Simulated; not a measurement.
# Al2Pt: what the settings do to the optical spectrum

Aim: to see which settings the spectrum of Al2Pt depends on, and what each costs. The cell comes from an older database entry, whose edges can differ from later determinations, mostly by under a per cent.

Calculated with an electronic-structure code; DFT, PBE, plane-wave PAW, default files, scalar-relativistic, independent-particle optical response without local fields.

Report form: the programs' logs are mostly left out.

The database entry behind the starting cell differs from later determinations by our own check (0.1 to 0.3 % short, probably kX units), so it need not match the best structure at ambient conditions.

### 1. Set-up

Symmetry: Fm-3m, No. 225, cubic system. Conventional cell: a = 5.910 Å, b = 5.910 Å, c = 5.910 Å, α = 90.00°, β = 90.00°, γ = 90.00°. Nearest to Pt lie 8 Al at 2.56 Å. Al has 4 Pt at 2.56 Å nearest. Farther neighbours are not listed.

Coordinates:

```cif
data_structure
_symmetry_space_group_name_H-M 'Fm-3m'
_symmetry_Int_Tables_number 225
_cell_length_a 5.9100
_cell_length_b 5.9100
_cell_length_c 5.9100
_cell_angle_alpha 90.000
_cell_angle_beta 90.000
_cell_angle_gamma 90.000
_cell_volume 206.43
loop_
_atom_site_label
_atom_site_type_symbol
_atom_site_symmetry_multiplicity
_atom_site_Wyckoff_symbol
_atom_site_fract_x
_atom_site_fract_y
_atom_site_fract_z
_atom_site_occupancy
Pt1 Pt 4 a 0.00000 0.00000 0.00000 1
Al1 Al 8 c 0.25000 0.25000 0.75000 1
```

### 2. Spectrum

With the density converged, the vertical transitions are summed over the zone.

The input, input.yaml:

```yaml
crystal:
  lattice:
    - [0.0, 2.955, 2.955]
    - [2.955, 0.0, 2.955]
    - [2.955, 2.955, 0.0]
  atoms:
    - { symbol: Pt, position: [0.0, 0.0, 0.0] }
    - { symbol: Al, position: [0.75, 0.75, 0.75] }
    - { symbol: Al, position: [0.25, 0.25, 0.25] }
kpoints:
  mp_grid: { grid: [9, 9, 9] }
scf:
  occupations: { method: fermi_dirac, width: 0.1 }
hamiltonian:
  xc: pbe
  pseudopotentials: { kind: paw }
output:
  optics:
    e_range: [0, 20]
    de: 0.05
    sigma: 0.15
    drude_damping: 0.03
    nscf_kmesh: { grid: [12, 12, 12] }
    bands: auto
```

Run with:

```bash
> dft run input.yaml --threads 2 --pin off --max-ram 5120MiB --backend cpu --events-out ev --progress --plain --runs-dir out
```

Wall time 31 s (2 threads of Intel Xeon Platinum 8259CL at 2.50GHz (Skylake/Cascade Lake), shared host); peak memory 1.1 GiB.

This step gave:

```
main peak of the optical conductivity above 1 eV, first axis : 8.466 eV
Drude plasma energy, first axis                              : 7.948 eV
bands summed                                                 : 61
spectra valid up to                                          : 43.15 eV
program's estimate of the k-sum error in Im epsilon          : 0.38 %
electrons in the f-sum                                       : 20.95
```

The Im ε, any direction has structure finer than the step of the table below, so its rows give means over 1 eV, whole bins alone (the curve runs from 0.3 to 20 eV). Peaks (eV: height): 0.9: 33.1, 4.0: 12.5.

Im ε, any direction against photon energy; means over each step:

```tsv
photon energy (eV)	Im ε, any direction
1	24.3
2	4.25
3	4.12
4	11.8
5	6.68
6	3.71
7	3.72
8	5.12
9	4.02
10	2.96
11	2.36
12	1.69
13	1.36
14	1.05
15	0.840
16	0.786
17	0.748
18	0.714
19	0.702
```

### 3. Functional r2SCAN

The geometry of step 2 again, with the functional and the cutoff changed.

One rung up from the GGA: a meta-GGA.

This step: DFT, r2SCAN, plane-wave PAW, default files, scalar-relativistic, independent-particle optical response without local fields.

input.yaml, as its differences from that of step 2:

```diff
@@ -14,3 +14,3 @@
 hamiltonian:
-  xc: pbe
+  xc: r2scan
   pseudopotentials: { kind: paw }
```

Total energies of two functionals don't compare. The cutoff isn't typed and follows the default for these files.

It took 47 s on 2 threads; peak memory 1.3 GiB.

This step gave:

- main peak of the optical conductivity above 1 eV, first axis: 9.230 eV
- Drude plasma energy, first axis: 8.133 eV
- spectra valid up to: 45.46 eV
- electrons in the f-sum: 22.03

The Im ε has structure finer than the step of the table below, so its rows give means over 0.5 eV, whole bins alone (the curve runs from 0.3 to 20 eV). Peaks (eV: height): base run 0.90: 33.1, 4.00: 12.5; functional r2SCAN 1.00: 29.2, 4.50: 11.7.

The runs together. The Im ε by photon energy; means over each step:

```tsv
photon energy (eV)	base run	functional r2SCAN
1.0	28.3	26.7
1.5	9.44	10.7
2.0	3.85	4.11
2.5	2.53	2.43
3.0	3.48	2.68
3.5	8.86	4.01
4.0	12.3	9.47
4.5	10.9	11.5
5.0	6.14	8.71
5.5	4.36	5.51
6.0	3.59	4.10
6.5	3.70	3.38
7.0	3.63	3.42
7.5	3.97	3.18
8.0	4.91	3.42
8.5	6.23	3.92
9.0	3.62	5.29
9.5	3.00	4.76
10.0	3.05	2.92
10.5	2.62	2.98
11.0	2.40	2.66
11.5	1.99	2.44
12.0	1.67	2.05
12.5	1.47	1.79
13.0	1.36	1.51
13.5	1.24	1.40
14.0	1.06	1.32
14.5	0.831	1.18
15.0	0.837	1.00
15.5	0.855	0.788
16.0	0.772	0.821
16.5	0.774	0.840
17.0	0.740	0.752
17.5	0.744	0.732
18.0	0.725	0.713
18.5	0.648	0.722
19.0	0.715	0.707
19.5	0.696	0.654
```

The conductivity's main peak above 1 eV goes from 8.47 to 9.23 eV and the Drude plasma energy along the first axis goes from 7.95 to 8.13 eV, at 1.5 times the base run's time.

### 4. Line width, 0.03 eV

Only the lines' width or shape changes, not the transitions.

This step: DFT, PBE, plane-wave PAW, default files, scalar-relativistic, independent-particle optical response without local fields.

input.yaml, as its differences from that of step 3:

```diff
@@ -14,3 +14,3 @@
 hamiltonian:
-  xc: r2scan
+  xc: pbe
   pseudopotentials: { kind: paw }
@@ -20,3 +20,3 @@
     de: 0.05
-    sigma: 0.15
+    sigma: 0.03
     drude_damping: 0.03
```

Elapsed: 41 s, on 2 threads; peak memory 1.1 GiB; 80 s of CPU time.

Read-outs, printed or worked out from the files:

| Item | Value |
| --- | --- |
| main peak of the optical conductivity above 1 eV, first axis | 8.422 eV |
| Drude plasma energy, first axis | 7.948 eV |
| spectra valid up to | 43.51 eV |
| program's estimate of the k-sum error in Im epsilon | 0.69 % |
| electrons in the f-sum | 20.95 |

The Im ε has structure finer than the step of the table below, so its rows give means over 0.5 eV, whole bins alone (the curve runs from 0.3 to 20 eV). Peaks (eV: height): base run 0.90: 33.1, 4.00: 12.5; line width, 0.03 eV 0.90: 35.7, 3.95: 12.5.

The runs together. The Im ε by photon energy; means over each step:

```tsv
photon energy (eV)	base run	line width, 0.03 eV
1.0	28.3	29.3
1.5	9.44	8.99
2.0	3.85	3.79
2.5	2.53	2.48
3.0	3.48	3.36
3.5	8.86	8.94
4.0	12.3	12.4
4.5	10.9	11.1
5.0	6.14	5.96
5.5	4.36	4.35
6.0	3.59	3.57
6.5	3.70	3.71
7.0	3.63	3.60
7.5	3.97	3.98
8.0	4.91	4.87
8.5	6.23	6.39
9.0	3.62	3.52
9.5	3.00	3.00
10.0	3.05	3.07
10.5	2.62	2.60
11.0	2.40	2.41
11.5	1.99	1.99
12.0	1.67	1.66
12.5	1.47	1.47
13.0	1.36	1.36
13.5	1.24	1.24
14.0	1.06	1.06
14.5	0.831	0.824
15.0	0.837	0.835
15.5	0.855	0.860
16.0	0.772	0.768
16.5	0.774	0.779
17.0	0.740	0.740
17.5	0.744	0.743
18.0	0.725	0.728
18.5	0.648	0.641
19.0	0.715	0.718
19.5	0.696	0.701
```

The conductivity's main peak above 1 eV goes from 8.47 to 8.42 eV and the Drude plasma energy along the first axis stays at 7.95 eV, at 1.3 times the base run's time.

### 5. Functional LDA

The cell stays as it is, so only the potential changes with the functional.

This step: DFT, LDA, plane-wave PAW, default files, scalar-relativistic, independent-particle optical response without local fields.

input.yaml, as its differences from that of step 4:

```diff
@@ -14,3 +14,3 @@
 hamiltonian:
-  xc: pbe
+  xc: lda
   pseudopotentials: { kind: paw }
@@ -20,3 +20,3 @@
     de: 0.05
-    sigma: 0.03
+    sigma: 0.15
     drude_damping: 0.03
```

It took 32 s on 2 threads; peak memory 1.1 GiB; 62 s of CPU time.

Numbers from this step:

```
main peak of the optical conductivity above 1 eV, first axis : 8.419 eV
Drude plasma energy, first axis                              : 7.937 eV
spectra valid up to                                          : 43.01 eV
program's estimate of the k-sum error in Im epsilon          : 0.38 %
```

The Im ε has structure finer than the step of the table below, so its rows give means over 0.5 eV, whole bins alone (the curve runs from 0.3 to 20 eV). Peaks (eV: height): base run 0.90: 33.1, 4.00: 12.5; functional LDA 0.90: 33.4, 3.95: 12.5.

The runs together. Table of Im ε by photon energy; means over each step:

```tsv
photon energy (eV)	base run	functional LDA
1.0	28.3	28.7
1.5	9.44	9.76
2.0	3.85	3.95
2.5	2.53	2.56
3.0	3.48	3.69
3.5	8.86	9.30
4.0	12.3	12.4
4.5	10.9	10.8
5.0	6.14	5.96
5.5	4.36	4.26
6.0	3.59	3.56
6.5	3.70	3.73
7.0	3.63	3.65
7.5	3.97	4.04
8.0	4.91	5.09
8.5	6.23	6.15
9.0	3.62	3.40
9.5	3.00	2.99
10.0	3.05	2.99
10.5	2.62	2.59
11.0	2.40	2.38
11.5	1.99	1.99
12.0	1.67	1.67
12.5	1.47	1.46
13.0	1.36	1.34
13.5	1.24	1.24
14.0	1.06	1.04
14.5	0.831	0.826
15.0	0.837	0.845
15.5	0.855	0.837
16.0	0.772	0.771
16.5	0.774	0.783
17.0	0.740	0.738
17.5	0.744	0.745
18.0	0.725	0.721
18.5	0.648	0.641
19.0	0.715	0.721
19.5	0.696	0.669
```

The conductivity's main peak above 1 eV goes from 8.47 to 8.42 eV and the Drude plasma energy along the first axis hardly moves (7.948 to 7.937 eV), at about the same cost.

### 6. Carrier damping, 0.01 eV

The Drude term's damping is changed.

This step: DFT, PBE, plane-wave PAW, default files, scalar-relativistic, independent-particle optical response without local fields.

input.yaml, as its differences from that of step 5:

```diff
@@ -14,3 +14,3 @@
 hamiltonian:
-  xc: lda
+  xc: pbe
   pseudopotentials: { kind: paw }
@@ -21,3 +21,3 @@
     sigma: 0.15
-    drude_damping: 0.03
+    drude_damping: 0.01
     nscf_kmesh: { grid: [12, 12, 12] }
```

The job ended after 37 s (2 threads; peak memory 1.1 GiB; 71 s of CPU time).

Numbers from this step:

```
main peak of the optical conductivity above 1 eV, first axis : 8.466 eV
Drude plasma energy, first axis                              : 7.948 eV
spectra valid up to                                          : 43.15 eV
```

The Im ε has structure finer than the step of the table below, so its rows give means over 1 eV, whole bins alone (the curve runs from 0.3 to 20 eV). Peaks (eV: height): base run 0.9: 33.1, 4.0: 12.5; carrier damping, 0.01 eV 0.9: 31.4, 4.0: 12.4.

The runs together. Table of Im ε by photon energy; means over each step:

```tsv
photon energy (eV)	base run	carrier damping, 0.01 eV
1	24.3	22.1
2	4.25	4.07
3	4.12	4.07
4	11.8	11.8
5	6.68	6.67
6	3.71	3.70
7	3.72	3.72
8	5.12	5.11
9	4.02	4.02
10	2.96	2.96
11	2.36	2.36
12	1.69	1.69
13	1.36	1.36
14	1.05	1.05
15	0.840	0.839
16	0.786	0.786
17	0.748	0.748
18	0.714	0.714
19	0.702	0.701
```

The conductivity's main peak above 1 eV stays at 8.47 eV and the Drude plasma energy along the first axis stays at 7.95 eV, at about the same cost.

### 7. All-electron LAPW

The same functional with all electrons and no frozen core.

This step: DFT, PBE, all-electron LAPW, scalar-relativistic, independent-particle optical response without local fields.

input.yaml, the sections that differ from step 6:

```yaml
hamiltonian:
  xc: pbe
  pseudopotentials: { kind: all_electron, lapw: {} }
output:
  optics:
    e_range: [0, 20]
    de: 0.05
    sigma: 0.15
    drude_damping: 0.03
    nscf_kmesh: { grid: [15, 15, 15] }
    bands: { spectra_wanted_up_to: 20 }
# crystal, kpoints, scf: as in step 6
```

It took 60 s on 2 threads; peak memory 0.69 GiB.

Read-outs, printed or worked out from the files:

* Drude plasma energy, first axis: 8.059 eV
* bands summed: 71
* spectra valid up to: 36.80 eV
* electrons in the f-sum: 23.60

The sum runs over mesh points 0.12 Å⁻¹ apart with no interpolation, so peaks are partly noise of the mesh, and the Drude plasma energy, a sum over the Fermi surface, isn't converged.

The Im ε has structure finer than the step of the table below, so its rows give means over 0.5 eV, whole bins alone (the curve runs from 0.3 to 20 eV). Peaks (eV: height): base run 0.90: 33.1, 4.00: 12.5; all-electron LAPW 0.85: 33.5, 4.00: 13.5.

The runs together. Table of Im ε by photon energy; means over each step:

```tsv
photon energy (eV)	base run	all-electron LAPW
1.0	28.3	27.1
1.5	9.44	9.92
2.0	3.85	3.99
2.5	2.53	2.53
3.0	3.48	3.42
3.5	8.86	8.87
4.0	12.3	12.4
4.5	10.9	10.9
5.0	6.14	6.26
5.5	4.36	4.16
6.0	3.59	3.75
6.5	3.70	3.38
7.0	3.63	3.91
7.5	3.97	3.92
8.0	4.91	4.94
8.5	6.23	6.19
9.0	3.62	3.75
9.5	3.00	2.89
10.0	3.05	3.09
10.5	2.62	2.55
11.0	2.40	2.46
11.5	1.99	2.00
12.0	1.67	1.62
12.5	1.47	1.52
13.0	1.36	1.31
13.5	1.24	1.27
14.0	1.06	1.06
14.5	0.831	0.825
15.0	0.837	0.820
15.5	0.855	0.872
16.0	0.772	0.764
16.5	0.774	0.785
17.0	0.740	0.725
17.5	0.744	0.762
18.0	0.725	0.730
18.5	0.648	0.633
19.0	0.715	0.741
19.5	0.696	0.675
```

The Drude plasma energy along the first axis goes from 7.95 to 8.06 eV, at 1.9 times the base run's time. Part of this change is the error of a sum at mesh points without interpolation, not the method.

### 8. Runs side by side

Times are for 2 threads of Intel Xeon Platinum 8259CL at 2.50GHz (Skylake/Cascade Lake), shared host. Results by setting:

```tsv
no.	run	Drude plasma energy, first axis (eV)	time	memory (GiB)
1	spectrum	7.948	31 s	1.1
2	functional r2SCAN	8.133	47 s	1.3
3	line width, 0.03 eV	7.948	41 s	1.1
4	functional LDA	7.937	32 s	1.1
5	carrier damping, 0.01 eV	7.948	37 s	1.1
6	all-electron LAPW (k not converged)	8.059	60 s	0.69
```

### 9. What came out

```yaml
main_peak_of_the_optical_conductivity_above_1_ev_first_axis: 8.47 eV
drude_plasma_energy_first_axis: 7.95 eV
```

The Drude plasma energy along the first axis moves most in “functional r2SCAN” (+2 %) and “all-electron LAPW” (+1 %, partly through the sum over k). It changes by under 1 % in “functional LDA”, “line width, 0.03 eV” and “carrier damping, 0.01 eV”. Along x the bare Drude plasma energy is 7.9 eV; Re ε first rises through zero at 2.85 eV, far lower, because interband transitions screen the carriers. Im ε is 2.9 there, so the loss peak at that energy is weak. Across the runs of step 8 the Drude plasma energy, first axis runs from 7.94 eV (functional LDA) to 8.13 eV (functional r2SCAN), while the wall time spans a factor of 1.9. In the base run ε includes the program's bounded estimate of what the bands above those summed add. The carriers' damping of 0.03 eV is typed, not computed; at 0.8 eV the carriers give 12 % of Im ε along the first axis; the rest comes from the sum over bands, which at low energy also holds close bands and the noise of the mesh. Spin-orbit coupling is left out although heavy atoms are present. The Fermi-Dirac width of 0.1 eV acts as an electron temperature of 1200 K in the carriers' term.

[Logs are printed without paths, hosts, clocks, repeated set-up lines and the standing remarks that a program may print on its own settings, such as how far it seeks lower states.]

[Hosts, paths, dates, database ids (printed as entryN), source tags and the programs' standing remarks are cut or masked in the printed files.]
